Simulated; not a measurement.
# Collinear magnetic orders of CoSb2O6, part 2 of 3

Wanted: the moments of CoSb2O6 and the energy of each order that was tried.

Plane-wave spin-polarised DFT; first run at PBEsol with U = 3.5 eV on Co d; each input names its own settings.

So far, largest site moment (μB): step 2 (start 1: ferro ++) 2.55; step 3 (run 2 (antiferro q=(1/2,1/2,0) +−+−)) 2.55.

## 4. Start 3: antiferro +−

Level of this step: PBEsol with U = 3.5 eV on Co d; plane-wave spin-polarised DFT, collinear, default PAW files, self-consistent single point.

A self-consistent run from these starting moments shows which magnetic state they lead to.

The shells start from the occupation matrices of the lowest run so far, in the hope that the orders share one orbital state.

input.yaml

```yaml
crystal:
  lattice:
    - [4.6495, 0.0, 0.0]
    - [0.0, 4.6495, 0.0]
    - [0.0, 0.0, 9.2763]
  atoms:
    - { symbol: Co, position: [0.0, 0.0, 0.0], spin: 3.0 }
    - { symbol: Co, position: [0.5, 0.5, 0.5], spin: -3.0 }
    - { symbol: Sb, position: [0.0, 0.0, 0.3358] }
    - { symbol: Sb, position: [0.5, 0.5, 0.8358] }
    - { symbol: Sb, position: [0.5, 0.5, 0.1642] }
    - { symbol: Sb, position: [0.0, 0.0, 0.6642] }
    - { symbol: O, position: [0.3026, 0.3026, 0.3264] }
    - { symbol: O, position: [0.1974, 0.8026, 0.8264] }
    - { symbol: O, position: [0.6974, 0.6974, 0.3264] }
    - { symbol: O, position: [0.8026, 0.1974, 0.8264] }
    - { symbol: O, position: [0.8026, 0.1974, 0.1736] }
    - { symbol: O, position: [0.6974, 0.6974, 0.6736] }
    - { symbol: O, position: [0.1974, 0.8026, 0.1736] }
    - { symbol: O, position: [0.3026, 0.3026, 0.6736] }
    - { symbol: O, position: [0.3082, 0.3082, 0.0] }
    - { symbol: O, position: [0.1918, 0.8082, 0.5] }
    - { symbol: O, position: [0.6918, 0.6918, 0.0] }
    - { symbol: O, position: [0.8082, 0.1918, 0.5] }
magnetization:
  spin_polarized: true
kpoints:
  mp_grid: { grid: [6, 6, 4] }
hamiltonian:
  xc: pbesol
  hubbard:
    occupation_matrices:
      a0_more:
        matrix:
          - [0.9903, 0.0, 0.0, 0.0, 0.0011]
          - [0.0, 0.9938, 0.0012, 0.0, 0.0]
          - [0.0, 0.0012, 0.9938, 0.0, 0.0]
          - [0.0, 0.0, 0.0, 0.998, 0.0]
          - [0.0011, 0.0, 0.0, 0.0, 0.9911]
      a0_less:
        matrix:
          - [0.5449, 0.0, 0.0, 0.0, 0.414]
          - [0.0, 0.5685, 0.4191, 0.0, 0.0]
          - [0.0, 0.4191, 0.5685, 0.0, 0.0]
          - [0.0, 0.0, 0.0, 0.0519, 0.0]
          - [0.414, 0.0, 0.0, 0.0, 0.5869]
      a1_more:
        matrix:
          - [0.9903, 0.0, 0.0, 0.0, -0.0011]
          - [0.0, 0.9938, -0.0012, 0.0, 0.0]
          - [0.0, -0.0012, 0.9938, 0.0, 0.0]
          - [0.0, 0.0, 0.0, 0.998, 0.0]
          - [-0.0011, 0.0, 0.0, 0.0, 0.9911]
      a1_less:
        matrix:
          - [0.5449, 0.0, 0.0, 0.0, -0.414]
          - [0.0, 0.5685, -0.4191, 0.0, 0.0]
          - [0.0, -0.4191, 0.5685, 0.0, 0.0]
          - [0.0, 0.0, 0.0, 0.0519, 0.0]
          - [-0.414, 0.0, 0.0, 0.0, 0.5869]
    sites:
      - { site: 0, l: d, u_eff: 3.5, starting_ns: [{ spin: up, occupation_matrix: a0_more }, { spin: down, occupation_matrix: a0_less }] }
      - { site: 1, l: d, u_eff: 3.5, starting_ns: [{ spin: up, occupation_matrix: a1_less }, { spin: down, occupation_matrix: a1_more }] }
    projectors: ortho-atomic
scf:
  occupations: { method: fermi_dirac, width: 0.05 }
  lower_state_search: "off"
checkpoint:
  write: ground.run
  compress: false
  write_wavefunctions: false
  write_every: 100000
```

Started as:

```sh
$ dft run input.yaml --threads 32 --pin off --max-ram 92160MiB --backend cuda --events-out ev --progress --plain --runs-dir out --max-vram 78GiB
```

Numbers of over 12 decimals in the logs are rounded to 6 here.

Log:

```text
[...]
device memory: the entry about to start is reckoned to put 15.9 GiB on a device that reports 171.0 GiB free (of which the cap on the GPU budget leaves the run 78.0 GiB)
GPU FFT provider: cuFFT
GPU libraries: cuBLAS 13.8.1, cuFFT 12.4.0, cuSOLVER 12.3.2
GPU matrix products: emulated (plane waves: as basis.precision tells), large ones in fixed point in workspaces of 1.00 GiB
[...]
Free energy (F): -42539.222532 eV
[...]
Internal energy: -42539.222474 eV  (E = F + TS)
E sigma→0 (E₀):  -42539.222503 eV
Entropy (-TS):   -0.000057 eV (-0.003 meV/atom)
Fermi energy:    10.782847 eV
[...]
--- Specified on-site occupations, and those of the state reported ---
  electrons in the specified blocks: 14.5754 specified, 14.5766 found
[...]
Occupation matrices written to <dir>
[key lines of the parts left out:]
SCF converged after 16 iterations
Magnetization: 0.0000 μB (83.0000 up, 83.0000 down)
```

The job ended after 3.6 s (1 × NVIDIA GB200 with 32 threads of Arm Neoverse V2, shared host; peak memory 1.2 GiB; 36 s of CPU time).

Site moment by atom:

| atom | site moment (μB) |
| --- | --- |
| Co1 | 2.55 |
| Co2 | -2.55 |
| Sb3 | 0.00 |
| Sb4 | 0.00 |
| Sb5 | 0.00 |
| Sb6 | 0.00 |
| O7 | -0.03 |
| O8 | 0.03 |
| O9 | -0.03 |
| O10 | 0.03 |
| O11 | 0.03 |
| O12 | -0.03 |
| O13 | 0.03 |
| O14 | -0.03 |
| O15 | 0.04 |
| O16 | -0.04 |
| O17 | 0.04 |
| O18 | -0.04 |

The run ends antiferromagnetic, with moments up to 2.55 μB, 0.182 meV an atom above the first run in free energy.

## 5. Run 4 (antiferro q=(0,1/2,0) +−+−)

The shells start from the occupation matrices of the lowest run so far, in the hope that the orders share one orbital state.

The cell is doubled to 36 atoms to hold this order.

input.yaml

```yaml
crystal:
  lattice:
    - [4.6495, 0.0, 0.0]
    - [0.0, 9.299, 0.0]
    - [0.0, 0.0, 9.2763]
  atoms:
    - { symbol: Co, position: [0.0, 0.0, 0.0], spin: 3.0 }
    - { symbol: Co, position: [0.0, 0.5, 0.0], spin: -3.0 }
    - { symbol: Co, position: [0.5, 0.25, 0.5], spin: 3.0 }
    - { symbol: Co, position: [0.5, 0.75, 0.5], spin: -3.0 }
    - { symbol: Sb, position: [0.0, 0.0, 0.3358] }
    - { symbol: Sb, position: [0.0, 0.5, 0.3358] }
    - { symbol: Sb, position: [0.5, 0.25, 0.8358] }
    - { symbol: Sb, position: [0.5, 0.75, 0.8358] }
    - { symbol: Sb, position: [0.5, 0.25, 0.1642] }
    - { symbol: Sb, position: [0.5, 0.75, 0.1642] }
    - { symbol: Sb, position: [0.0, 0.0, 0.6642] }
    - { symbol: Sb, position: [0.0, 0.5, 0.6642] }
    - { symbol: O, position: [0.3026, 0.1513, 0.3264] }
    - { symbol: O, position: [0.3026, 0.6513, 0.3264] }
    - { symbol: O, position: [0.1974, 0.4013, 0.8264] }
    - { symbol: O, position: [0.1974, 0.9013, 0.8264] }
    - { symbol: O, position: [0.6974, 0.3487, 0.3264] }
    - { symbol: O, position: [0.6974, 0.8487, 0.3264] }
    - { symbol: O, position: [0.8026, 0.0987, 0.8264] }
    - { symbol: O, position: [0.8026, 0.5987, 0.8264] }
    - { symbol: O, position: [0.8026, 0.0987, 0.1736] }
    - { symbol: O, position: [0.8026, 0.5987, 0.1736] }
    - { symbol: O, position: [0.6974, 0.3487, 0.6736] }
    - { symbol: O, position: [0.6974, 0.8487, 0.6736] }
    - { symbol: O, position: [0.1974, 0.4013, 0.1736] }
    - { symbol: O, position: [0.1974, 0.9013, 0.1736] }
    - { symbol: O, position: [0.3026, 0.1513, 0.6736] }
    - { symbol: O, position: [0.3026, 0.6513, 0.6736] }
    - { symbol: O, position: [0.3082, 0.1541, 0.0] }
    - { symbol: O, position: [0.3082, 0.6541, 0.0] }
    - { symbol: O, position: [0.1918, 0.4041, 0.5] }
    - { symbol: O, position: [0.1918, 0.9041, 0.5] }
    - { symbol: O, position: [0.6918, 0.3459, 0.0] }
    - { symbol: O, position: [0.6918, 0.8459, 0.0] }
    - { symbol: O, position: [0.8082, 0.0959, 0.5] }
    - { symbol: O, position: [0.8082, 0.5959, 0.5] }
magnetization:
  spin_polarized: true
kpoints:
  mp_grid: { grid: [6, 3, 4] }
hamiltonian:
  xc: pbesol
  hubbard:
    occupation_matrices:
      a0_more:
        matrix:
          - [0.9903, 0.0, 0.0, 0.0, 0.0011]
          - [0.0, 0.9938, 0.0012, 0.0, 0.0]
          - [0.0, 0.0012, 0.9938, 0.0, 0.0]
          - [0.0, 0.0, 0.0, 0.998, 0.0]
          - [0.0011, 0.0, 0.0, 0.0, 0.9911]
      a0_less:
        matrix:
          - [0.5449, 0.0, 0.0, 0.0, 0.414]
          - [0.0, 0.5685, 0.4191, 0.0, 0.0]
          - [0.0, 0.4191, 0.5685, 0.0, 0.0]
          - [0.0, 0.0, 0.0, 0.0519, 0.0]
          - [0.414, 0.0, 0.0, 0.0, 0.5869]
      a1_more:
        matrix:
          - [0.9903, 0.0, 0.0, 0.0, -0.0011]
          - [0.0, 0.9938, -0.0012, 0.0, 0.0]
          - [0.0, -0.0012, 0.9938, 0.0, 0.0]
          - [0.0, 0.0, 0.0, 0.998, 0.0]
          - [-0.0011, 0.0, 0.0, 0.0, 0.9911]
      a1_less:
        matrix:
          - [0.5449, 0.0, 0.0, 0.0, -0.414]
          - [0.0, 0.5685, -0.4191, 0.0, 0.0]
          - [0.0, -0.4191, 0.5685, 0.0, 0.0]
          - [0.0, 0.0, 0.0, 0.0519, 0.0]
          - [-0.414, 0.0, 0.0, 0.0, 0.5869]
    sites:
      - { site: 0, l: d, u_eff: 3.5, starting_ns: [{ spin: up, occupation_matrix: a0_more }, { spin: down, occupation_matrix: a0_less }] }
      - { site: 1, l: d, u_eff: 3.5, starting_ns: [{ spin: up, occupation_matrix: a0_less }, { spin: down, occupation_matrix: a0_more }] }
      - { site: 2, l: d, u_eff: 3.5, starting_ns: [{ spin: up, occupation_matrix: a1_more }, { spin: down, occupation_matrix: a1_less }] }
      - { site: 3, l: d, u_eff: 3.5, starting_ns: [{ spin: up, occupation_matrix: a1_less }, { spin: down, occupation_matrix: a1_more }] }
    projectors: ortho-atomic
scf:
  occupations: { method: fermi_dirac, width: 0.05 }
  lower_state_search: "off"
checkpoint:
  write: ground.run
  compress: false
  write_wavefunctions: false
  write_every: 100000
```

Log:

```text
[...]
GPU FFT provider: cuFFT
GPU libraries: cuBLAS 13.8.1, cuFFT 12.4.0, cuSOLVER 12.3.2
[...]
Crystal: 36 atoms, lattice volume = 401.067 Å³
Basis set: ecut = 420 eV, 7827 PW (Γ)
Bands: 208, of which v1, the nominal top of the filled ones, is band 166 counted from 1 (165 counted from 0)
Symmetry: 4 space group operations
[...]
Free energy (F): -85078.479473 eV
[...]
Internal energy: -85078.479424 eV  (E = F + TS)
E sigma→0 (E₀):  -85078.479449 eV
Entropy (-TS):   -0.000049 eV (-0.001 meV/atom)
Fermi energy:    10.735510 eV
[...]
--- Specified on-site occupations, and those of the state reported ---
  electrons in the specified blocks: 29.1508 specified, 29.1613 found
[...]
Occupation matrices written to <dir>
[key lines of the parts left out:]
SCF converged after 13 iterations
Magnetization: 0.0000 μB (166.0000 up, 166.0000 down)
```

Elapsed: 4.8 s, on 1 × NVIDIA GB200 with 32 threads; peak memory 1.7 GiB.

The run ends antiferromagnetic, with moments up to 2.54 μB, 0.774 meV an atom below the first run in free energy.

## 6. Start 5: antiferro q=(0,0,1/2) +−+−

To compare like with like, the orbital state of the lowest run so far is carried over.

The cell is doubled to 36 atoms to hold this order.

This run holds the same structure in another cell (b 9.299 → 4.649 Å, c 9.276 → 18.553 Å).

input.yaml

```yaml
crystal:
  lattice:
    - [4.6495, 0.0, 0.0]
    - [0.0, 4.6495, 0.0]
    - [0.0, 0.0, 18.5526]
  atoms:
    - { symbol: Co, position: [0.0, 0.0, 0.0], spin: 3.0 }
    - { symbol: Co, position: [0.0, 0.0, 0.5], spin: -3.0 }
    - { symbol: Co, position: [0.5, 0.5, 0.25], spin: 3.0 }
    - { symbol: Co, position: [0.5, 0.5, 0.75], spin: -3.0 }
    - { symbol: Sb, position: [0.0, 0.0, 0.1679] }
    - { symbol: Sb, position: [0.0, 0.0, 0.6679] }
    - { symbol: Sb, position: [0.5, 0.5, 0.4179] }
    - { symbol: Sb, position: [0.5, 0.5, 0.9179] }
    - { symbol: Sb, position: [0.5, 0.5, 0.0821] }
    - { symbol: Sb, position: [0.5, 0.5, 0.5821] }
    - { symbol: Sb, position: [0.0, 0.0, 0.3321] }
    - { symbol: Sb, position: [0.0, 0.0, 0.8321] }
    - { symbol: O, position: [0.3026, 0.3026, 0.1632] }
    - { symbol: O, position: [0.3026, 0.3026, 0.6632] }
    - { symbol: O, position: [0.1974, 0.8026, 0.4132] }
    - { symbol: O, position: [0.1974, 0.8026, 0.9132] }
    - { symbol: O, position: [0.6974, 0.6974, 0.1632] }
    - { symbol: O, position: [0.6974, 0.6974, 0.6632] }
    - { symbol: O, position: [0.8026, 0.1974, 0.4132] }
    - { symbol: O, position: [0.8026, 0.1974, 0.9132] }
    - { symbol: O, position: [0.8026, 0.1974, 0.0868] }
    - { symbol: O, position: [0.8026, 0.1974, 0.5868] }
    - { symbol: O, position: [0.6974, 0.6974, 0.3368] }
    - { symbol: O, position: [0.6974, 0.6974, 0.8368] }
    - { symbol: O, position: [0.1974, 0.8026, 0.0868] }
    - { symbol: O, position: [0.1974, 0.8026, 0.5868] }
    - { symbol: O, position: [0.3026, 0.3026, 0.3368] }
    - { symbol: O, position: [0.3026, 0.3026, 0.8368] }
    - { symbol: O, position: [0.3082, 0.3082, 0.0] }
    - { symbol: O, position: [0.3082, 0.3082, 0.5] }
    - { symbol: O, position: [0.1918, 0.8082, 0.25] }
    - { symbol: O, position: [0.1918, 0.8082, 0.75] }
    - { symbol: O, position: [0.6918, 0.6918, 0.0] }
    - { symbol: O, position: [0.6918, 0.6918, 0.5] }
    - { symbol: O, position: [0.8082, 0.1918, 0.25] }
    - { symbol: O, position: [0.8082, 0.1918, 0.75] }
magnetization:
  spin_polarized: true
kpoints:
  mp_grid: { grid: [6, 6, 2] }
hamiltonian:
  xc: pbesol
  hubbard:
    occupation_matrices:
      a0_more:
        matrix:
          - [0.9898, 0.0, 0.0, 0.0, 0.0015]
          - [0.0, 0.9938, 0.0012, 0.0, 0.0]
          - [0.0, 0.0012, 0.9937, 0.0, 0.0]
          - [0.0, 0.0, 0.0, 0.998, 0.0]
          - [0.0015, 0.0, 0.0, 0.0, 0.9903]
      a0_less:
        matrix:
          - [0.5481, 0.0, 0.0, 0.0002, 0.4127]
          - [0.0, 0.5686, 0.4193, 0.0, 0.0]
          - [0.0, 0.4193, 0.5681, 0.0, 0.0]
          - [0.0002, 0.0, 0.0, 0.0519, 0.0001]
          - [0.4127, 0.0, 0.0, 0.0001, 0.5873]
      a1_more:
        matrix:
          - [0.9898, 0.0, 0.0, 0.0, -0.0015]
          - [0.0, 0.9938, -0.0012, 0.0, 0.0]
          - [0.0, -0.0012, 0.9937, 0.0, 0.0]
          - [0.0, 0.0, 0.0, 0.998, 0.0]
          - [-0.0015, 0.0, 0.0, 0.0, 0.9903]
      a1_less:
        matrix:
          - [0.5481, 0.0, 0.0, 0.0002, -0.4127]
          - [0.0, 0.5686, -0.4193, 0.0, 0.0]
          - [0.0, -0.4193, 0.5681, 0.0, 0.0]
          - [0.0002, 0.0, 0.0, 0.0519, -0.0001]
          - [-0.4127, 0.0, 0.0, -0.0001, 0.5873]
    sites:
      - { site: 0, l: d, u_eff: 3.5, starting_ns: [{ spin: up, occupation_matrix: a0_more }, { spin: down, occupation_matrix: a0_less }] }
      - { site: 1, l: d, u_eff: 3.5, starting_ns: [{ spin: up, occupation_matrix: a0_less }, { spin: down, occupation_matrix: a0_more }] }
      - { site: 2, l: d, u_eff: 3.5, starting_ns: [{ spin: up, occupation_matrix: a1_more }, { spin: down, occupation_matrix: a1_less }] }
      - { site: 3, l: d, u_eff: 3.5, starting_ns: [{ spin: up, occupation_matrix: a1_less }, { spin: down, occupation_matrix: a1_more }] }
    projectors: ortho-atomic
scf:
  occupations: { method: fermi_dirac, width: 0.05 }
  lower_state_search: "off"
checkpoint:
  write: ground.run
  compress: false
  write_wavefunctions: false
  write_every: 100000
```

Log:

```text
[...]
Free energy (F): -85078.448953 eV
[...]
Internal energy: -85078.448879 eV  (E = F + TS)
E sigma→0 (E₀):  -85078.448916 eV
Entropy (-TS):   -0.000074 eV (-0.002 meV/atom)
Fermi energy:    10.757432 eV
[...]
--- Specified on-site occupations, and those of the state reported ---
  electrons in the specified blocks: 29.1584 specified, 29.1535 found
[...]
Occupation matrices written to <dir>
[key lines of the parts left out:]
SCF converged after 15 iterations
Magnetization: -0.0000 μB (166.0000 up, 166.0000 down)
```

The job ended after 5.1 s (1 × NVIDIA GB200 with 32 threads; peak memory 2 GiB; 61 s of CPU time).

The run ends antiferromagnetic, with moments up to 2.55 μB, 0.0741 meV an atom above the first run in free energy.

## 7. Start 6: ferro ++

An open shell under U can end in several orbital states, so this order is run again from the occupation matrices of the lowest run so far.

input.yaml

```yaml
crystal:
  lattice:
    - [4.6495, 0.0, 0.0]
    - [0.0, 4.6495, 0.0]
    - [0.0, 0.0, 9.2763]
  atoms:
    - { symbol: Co, position: [0.0, 0.0, 0.0], spin: 3.0 }
    - { symbol: Co, position: [0.5, 0.5, 0.5], spin: 3.0 }
    - { symbol: Sb, position: [0.0, 0.0, 0.3358] }
    - { symbol: Sb, position: [0.5, 0.5, 0.8358] }
    - { symbol: Sb, position: [0.5, 0.5, 0.1642] }
    - { symbol: Sb, position: [0.0, 0.0, 0.6642] }
    - { symbol: O, position: [0.3026, 0.3026, 0.3264] }
    - { symbol: O, position: [0.1974, 0.8026, 0.8264] }
    - { symbol: O, position: [0.6974, 0.6974, 0.3264] }
    - { symbol: O, position: [0.8026, 0.1974, 0.8264] }
    - { symbol: O, position: [0.8026, 0.1974, 0.1736] }
    - { symbol: O, position: [0.6974, 0.6974, 0.6736] }
    - { symbol: O, position: [0.1974, 0.8026, 0.1736] }
    - { symbol: O, position: [0.3026, 0.3026, 0.6736] }
    - { symbol: O, position: [0.3082, 0.3082, 0.0] }
    - { symbol: O, position: [0.1918, 0.8082, 0.5] }
    - { symbol: O, position: [0.6918, 0.6918, 0.0] }
    - { symbol: O, position: [0.8082, 0.1918, 0.5] }
magnetization:
  spin_polarized: true
kpoints:
  mp_grid: { grid: [6, 6, 4] }
hamiltonian:
  xc: pbesol
  hubbard:
    occupation_matrices:
      a0_more:
        matrix:
          - [0.9898, 0.0, 0.0, 0.0, 0.0015]
          - [0.0, 0.9938, 0.0012, 0.0, 0.0]
          - [0.0, 0.0012, 0.9937, 0.0, 0.0]
          - [0.0, 0.0, 0.0, 0.998, 0.0]
          - [0.0015, 0.0, 0.0, 0.0, 0.9903]
      a0_less:
        matrix:
          - [0.5481, 0.0, 0.0, 0.0002, 0.4127]
          - [0.0, 0.5686, 0.4193, 0.0, 0.0]
          - [0.0, 0.4193, 0.5681, 0.0, 0.0]
          - [0.0002, 0.0, 0.0, 0.0519, 0.0001]
          - [0.4127, 0.0, 0.0, 0.0001, 0.5873]
      a1_more:
        matrix:
          - [0.9898, 0.0, 0.0, 0.0, -0.0015]
          - [0.0, 0.9938, -0.0012, 0.0, 0.0]
          - [0.0, -0.0012, 0.9937, 0.0, 0.0]
          - [0.0, 0.0, 0.0, 0.998, 0.0]
          - [-0.0015, 0.0, 0.0, 0.0, 0.9903]
      a1_less:
        matrix:
          - [0.5481, 0.0, 0.0, 0.0002, -0.4127]
          - [0.0, 0.5686, -0.4193, 0.0, 0.0]
          - [0.0, -0.4193, 0.5681, 0.0, 0.0]
          - [0.0002, 0.0, 0.0, 0.0519, -0.0001]
          - [-0.4127, 0.0, 0.0, -0.0001, 0.5873]
    sites:
      - { site: 0, l: d, u_eff: 3.5, starting_ns: [{ spin: up, occupation_matrix: a0_more }, { spin: down, occupation_matrix: a0_less }] }
      - { site: 1, l: d, u_eff: 3.5, starting_ns: [{ spin: up, occupation_matrix: a1_more }, { spin: down, occupation_matrix: a1_less }] }
    projectors: ortho-atomic
scf:
  occupations: { method: fermi_dirac, width: 0.05 }
  lower_state_search: "off"
checkpoint:
  write: ground.run
  compress: false
  write_wavefunctions: false
  write_every: 100000
```

Log:

```text
[...]
GPU FFT provider: cuFFT
GPU libraries: cuBLAS 13.8.1, cuFFT 12.4.0, cuSOLVER 12.3.2
[...]
Crystal: 18 atoms, lattice volume = 200.534 Å³
Basis set: ecut = 420 eV, 3903 PW (Γ)
Bands: 104, of which v1, the nominal top of the filled ones, is band 83 counted from 1 (82 counted from 0)
Symmetry: 8 space group operations
k-points: 48 of 144
[...]
Free energy (F): -42539.225811 eV
[...]
Internal energy: -42539.225782 eV  (E = F + TS)
E sigma→0 (E₀):  -42539.225797 eV
Entropy (-TS):   -0.000029 eV (-0.002 meV/atom)
Fermi energy:    10.730021 eV
[...]
--- Specified on-site occupations, and those of the state reported ---
  electrons in the specified blocks: 14.5792 specified, 14.5768 found
[...]
Occupation matrices written to <dir>
[key lines of the parts left out:]
SCF converged after 13 iterations
Magnetization: 6.0000 μB (86.0000 up, 80.0000 down)
```

Run time: 3.1 s. Hardware: 1 × NVIDIA GB200 with 32 threads; peak memory 1.3 GiB; 38 s of CPU time.

The run ends ferromagnetic, with moments up to 2.55 μB.

It ends on the same state as the earlier run of this order.

[end of part 2 of 3]

[Logs and program files are shortened in this print: banners, set-up blocks, solver, clock and traceback lines can be left out without a mark of their own.]

[Logs are printed without paths, hosts, clocks, repeated set-up lines and the standing remarks that a program may print on its own settings, such as how far it seeks lower states.]

[Hosts, paths, dates, database ids (printed as entryN), source tags and the programs' standing remarks are cut or masked in the printed files.]

[Where a cell is said to come from a database of computed structures, the database is the Materials Project.]
